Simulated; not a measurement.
## Bands, cutoff and cost in G0W0 for ZnIn2S4 (Fd-3m)

Aim: see how the G0W0 gap of ZnIn2S4 (Fd-3m) on LDA moves with empty bands and screening cutoff, and what each rung costs.

Program: an electronic-structure code. Level of theory: G0W0 on LDA, plane waves, PAW. Results are calculated unless marked as measured.

This is a report of a sequence of runs, with most program output left out.

### Step 1. Set-up

The structure is cubic, space group Fd-3m (No. 227). Conventional cell: a = 10.590 Å, b = 10.590 Å, c = 10.590 Å, α = 90.00°, β = 90.00°, γ = 90.00°. Nearest to Zn lie 4 S at 2.37 Å. Nearest to In lie 6 S at 2.61 Å. Nearest to S lie 1 Zn at 2.37 Å and 3 In at 2.61 Å. Farther neighbours and most contacts between anions are not listed.

Geometry: measured cell, ions relaxed with LDA. The runs that relaxed it are not among those shown. The default PAW set here is soft_2. Its files were made with PBE.

### Step 2. 164 empty bands, screening to 39 eV

Now the one-shot GW correction: screening in the RPA, then the self-energy of the levels asked for.

Input file input.yaml:

```yaml
crystal:
  lattice:
    - [0.0, 5.295, 5.295]
    - [5.295, 0.0, 5.295]
    - [5.295, 5.295, 0.0]
  atoms:
    - { symbol: Zn, position: [0.5, 0.5, 0.5] }
    - { symbol: Zn, position: [0.75, 0.75, 0.75] }
    - { symbol: In, position: [0.125, 0.125, 0.125] }
    - { symbol: In, position: [0.625, 0.125, 0.125] }
    - { symbol: In, position: [0.125, 0.125, 0.625] }
    - { symbol: In, position: [0.125, 0.625, 0.125] }
    - { symbol: S, position: [0.3710358026, 0.3710358026, 0.3710358026] }
    - { symbol: S, position: [0.3631074077, 0.8789641974, 0.8789641974] }
    - { symbol: S, position: [0.3710358026, 0.3710358026, 0.8868925923] }
    - { symbol: S, position: [0.8789641974, 0.3631074077, 0.8789641974] }
    - { symbol: S, position: [0.8868925923, 0.3710358026, 0.3710358026] }
    - { symbol: S, position: [0.8789641974, 0.8789641974, 0.8789641974] }
    - { symbol: S, position: [0.3710358026, 0.8868925923, 0.3710358026] }
    - { symbol: S, position: [0.8789641974, 0.8789641974, 0.3631074077] }
kpoints:
  mp_grid: { grid: [2, 2, 2] }
hamiltonian:
  xc: lda
scf:
  occupations: { method: fixed }
gw:
  n_empty_bands: 164
  ecut_chi: 39
  qp_bands: [v4, c4]
  qp_kpoints: band_edges
  screening: { model: contour_deformation }
```

Launch:

```
dft run input.yaml --threads 3 --pin off --max-ram 92160MiB --backend cuda --events-out ev --progress --plain --runs-dir out --devices 1 --max-vram 13GiB
```

The job ended after 12 s (1 × NVIDIA H100 80GB HBM3 (shared by 6 runs) with 3 threads of AMD EPYC 7R13 (Zen 3), shared host; peak memory 1.2 GiB).

Numbers from this step:

- bands summed: 226
- RPA ε∞ on this mesh (eigenvalues): 13.29, 13.29, 13.29
- plane waves in the screening matrix: 169
- q-points in the mesh: 8
- G0W0 gap on the mesh: 2.157 eV
- k of the valence top: 0, 0, -0.5
- k of the conduction bottom: 0, 0, 0
- starting gap on the mesh: 1.124 eV
- Z at the valence top: 0.7444
- Z at the conduction bottom: 0.7803
- least direct G0W0 gap on the computed points: 2.198 eV

The gap on the mesh goes from 1.12 eV to 2.16 eV, a correction of +1.03 eV. The program marks an edge row as in doubt. Between the two edge states, bare exchange in place of the xc potential would open the gap by 7.44 eV, and correlation takes back 6.40 eV.

### Step 3. 464 empty bands, screening to 78 eV

Bands and screening cutoff are moved together, since each hides the error of the other.

input.yaml: that of step 2 with these lines changed.

```diff
@@ -27,4 +27,4 @@
 gw:
-  n_empty_bands: 164
-  ecut_chi: 39
+  n_empty_bands: 464
+  ecut_chi: 78
   qp_bands: [v4, c4]
```

Wall time 17 s (1 × NVIDIA H100 80GB HBM3 (shared by 6 runs) with 3 threads); peak memory 1.5 GiB; 9.8 s of CPU time.

Numbers from this step:

| Quantity | Value |
| --- | --- |
| bands summed | 526 |
| RPA ε∞ on this mesh (eigenvalues) | 13.08, 13.08, 13.08 |
| plane waves in the screening matrix | 459 |
| q-points in the mesh | 8 |
| G0W0 gap on the mesh | 2.150 eV |
| k of the valence top | 0, 0, -0.5 |
| k of the conduction bottom | 0, 0, 0 |
| starting gap on the mesh | 1.124 eV |
| Z at the valence top | 0.7371 |
| Z at the conduction bottom | 0.7743 |
| least direct G0W0 gap on the computed points | 2.213 eV |

Against the run with 2×2×2 mesh, 164 empty bands, screening to 39 eV, the gap moves by −0.007 eV.

### Step 4. 999 empty bands, screening to 130 eV

input.yaml: that of step 3 with these lines changed.

```diff
@@ -27,4 +27,4 @@
 gw:
-  n_empty_bands: 464
-  ecut_chi: 78
+  n_empty_bands: 999
+  ecut_chi: 130.0
   qp_bands: [v4, c4]
```

The job ended after 17 s (1 × NVIDIA H100 80GB HBM3 (shared by 6 runs) with 3 threads; peak memory 2.2 GiB).

This step gave:

```yaml
bands_summed: 1061
rpa_eps_infinity_on_this_mesh_eigenvalues: 13.05, 13.05, 13.05
plane_waves_in_the_screening_matrix: 965
g0w0_gap_on_the_mesh: 2.130 eV
k_of_the_valence_top: 0, 0, -0.5
k_of_the_conduction_bottom: 0, 0, 0
starting_gap_on_the_mesh: 1.124 eV
least_direct_g0w0_gap_on_the_computed_points: 2.201 eV
```

Against the run with 2×2×2 mesh, 464 empty bands, screening to 78 eV, the gap moves by −0.02 eV.

### Step 5. Changing the frequency model: 2×2×2 mesh, 999 empty bands, screening to 130 eV, plasmon pole

A plasmon pole stands in for the full frequency dependence of the screening; this run shows what that costs in accuracy.

input.yaml: that of step 4 with these lines changed.

```diff
@@ -31,2 +31,2 @@
   qp_kpoints: band_edges
-  screening: { model: contour_deformation }
+  screening: { model: godby_needs }
```

Run time: 19 s. Hardware: 1 × NVIDIA H100 80GB HBM3 (shared by 6 runs) with 3 threads; peak memory 2.6 GiB; 28 s of CPU time.

Numbers from this step:

| Quantity | Value |
| --- | --- |
| bands summed | 1061 |
| plasmon-pole fit frequency | 24.00 eV |
| RPA ε∞ on this mesh (eigenvalues) | 13.05, 13.05, 13.05 |
| plane waves in the screening matrix | 965 |
| G0W0 gap on the mesh | 2.183 eV |
| k of the valence top | 0, 0, -0.5 |
| k of the conduction bottom | 0, 0, 0 |
| starting gap on the mesh | 1.124 eV |
| least direct G0W0 gap on the computed points | 2.258 eV |

Against the run with 2×2×2 mesh, 999 empty bands, screening to 130 eV, the gap moves by +0.05 eV.

### Step 6. Changing the files and raising the bands: 2×2×2 mesh, 1481 empty bands, screening to 169 eV, hard PAW files

Other atomic data (hard PAW) test the pseudisation: the cutoff goes from 420 to 710 eV and the valence electrons from 124 to 172, which opens shells that were frozen. Bands and screening cutoff change too, so the step is no clean test of the files.

input.yaml: that of step 5 with these lines changed.

```diff
@@ -24,2 +24,3 @@
   xc: lda
+  pseudopotentials: { kind: paw, source: dft }
 scf:
@@ -27,6 +28,6 @@
 gw:
-  n_empty_bands: 999
-  ecut_chi: 130.0
+  n_empty_bands: 1481
+  ecut_chi: 169.0
   qp_bands: [v4, c4]
   qp_kpoints: band_edges
-  screening: { model: godby_needs }
+  screening: { model: contour_deformation }
```

The job ended after 21 s (1 × NVIDIA H100 80GB HBM3 (shared by 6 runs) with 3 threads; peak memory 3.9 GiB; 30 s of CPU time).

This step gave:

```yaml
bands_summed: 1567
rpa_eps_infinity_on_this_mesh_eigenvalues: 13.03, 13.03, 13.03
plane_waves_in_the_screening_matrix: 1459
g0w0_gap_on_the_mesh: 2.132 eV
k_of_the_valence_top: 0, 0, -0.5
k_of_the_conduction_bottom: 0, 0, 0
starting_gap_on_the_mesh: 1.125 eV
least_direct_g0w0_gap_on_the_computed_points: 2.209 eV
```

Against the run with 2×2×2 mesh, 999 empty bands, screening to 130 eV, the gap moves by +0.002 eV.

### Step 7. Convergence and cost

Times are wall times on 1 × NVIDIA H100 80GB HBM3 (shared by 6 runs) with 3 threads of AMD EPYC 7R13 (Zen 3), shared host, good to a factor of about two.

```csv
mesh,files,frequency,bands summed,cutoff (eV),start (eV),G0W0 (eV),time,host memory (GiB)
2×2×2,default PAW,contour deformation,226,39,1.124,2.157,12 s,1.2
2×2×2,default PAW,contour deformation,526,78,1.124,2.150,17 s,1.5
2×2×2,default PAW,contour deformation,1061,130,1.124,2.130,17 s,2.2
2×2×2,default PAW,plasmon pole,1061,130,1.124,2.183,19 s,2.6
2×2×2,hard PAW,contour deformation,1567,169,1.125,2.132,21 s,3.9
```

How the two edges are built up, in eV (the quasiparticle level is the starting level plus Σx plus Σc less Vxc):

```csv
run,edge,start,Σx,Σc,Vxc,Z,QP
226 bands,valence top,6.46,-19.56,2.79,-16.89,0.74,6.58
226 bands,conduction bottom,7.58,-11.10,-3.61,-15.87,0.78,8.73
526 bands,valence top,6.46,-19.56,2.47,-16.89,0.74,6.25
526 bands,conduction bottom,7.58,-11.10,-3.94,-15.87,0.77,8.40
1061 bands,valence top,6.46,-19.56,2.24,-16.89,0.73,6.02
1061 bands,conduction bottom,7.58,-11.10,-4.19,-15.87,0.77,8.15
```

### Step 8. Summary of results

```yaml
226_bands_39_ev: 2.157 eV
526_bands_78_ev: 2.150 eV
1061_bands_130_ev: 2.130 eV
estimated_limit_in_bands_and_cutoff: 2.11 eV
mesh_and_start: 2×2×2, LDA
```

In words: A line in one over the bands through the two highest rungs gives 2.11 eV, −0.02 eV from the top rung; the pair below gives 2.15 eV, so the estimate is still falling. The rungs stand 0.05 eV (226 bands), 0.04 eV (526 bands) and 0.02 eV (1061 bands) from it. From 226 to 1061 bands the gap moves by −0.03 eV. Σc changes by −0.56 eV at the valence top and −0.59 eV at the conduction bottom, so the levels themselves move more than the gap between them. The plasmon-pole model gives +0.05 eV against contour deformation, 5 % of the correction, and saved no time in this program. With hard PAW files and 1567 bands the gap is 2.13 eV; the line for the default PAW files gives 2.12 eV at that count, a difference of +0.01 eV that holds the line's own error too. The 2×2×2 mesh is coarse for this cell (its supercell is 15 Å along the shortest edge). The RPA ε∞ on it, from the LDA start, is 13.05; such meshes misread the long-range screening, most where the gap is narrow. The many-body steps are scalar-relativistic: spin-orbit coupling is not in them.

[Paths, hosts, dates, memory and timing lines, banners, echoed tables and standing remarks are left out of the program output.]

[Logs are printed without paths, hosts, clocks, repeated set-up lines and the standing remarks that a program may print on its own settings, such as how far it seeks lower states.]

[Runs of the session that timed out or met a known fault of the program may be left out.]

[Cells called generated may have been cut or substituted from an entry of the Crystallography Open Database or the Materials Project.]

[Hosts, paths, dates, database ids (printed as entryN), source tags and the programs' standing remarks are cut or masked in the printed files.]
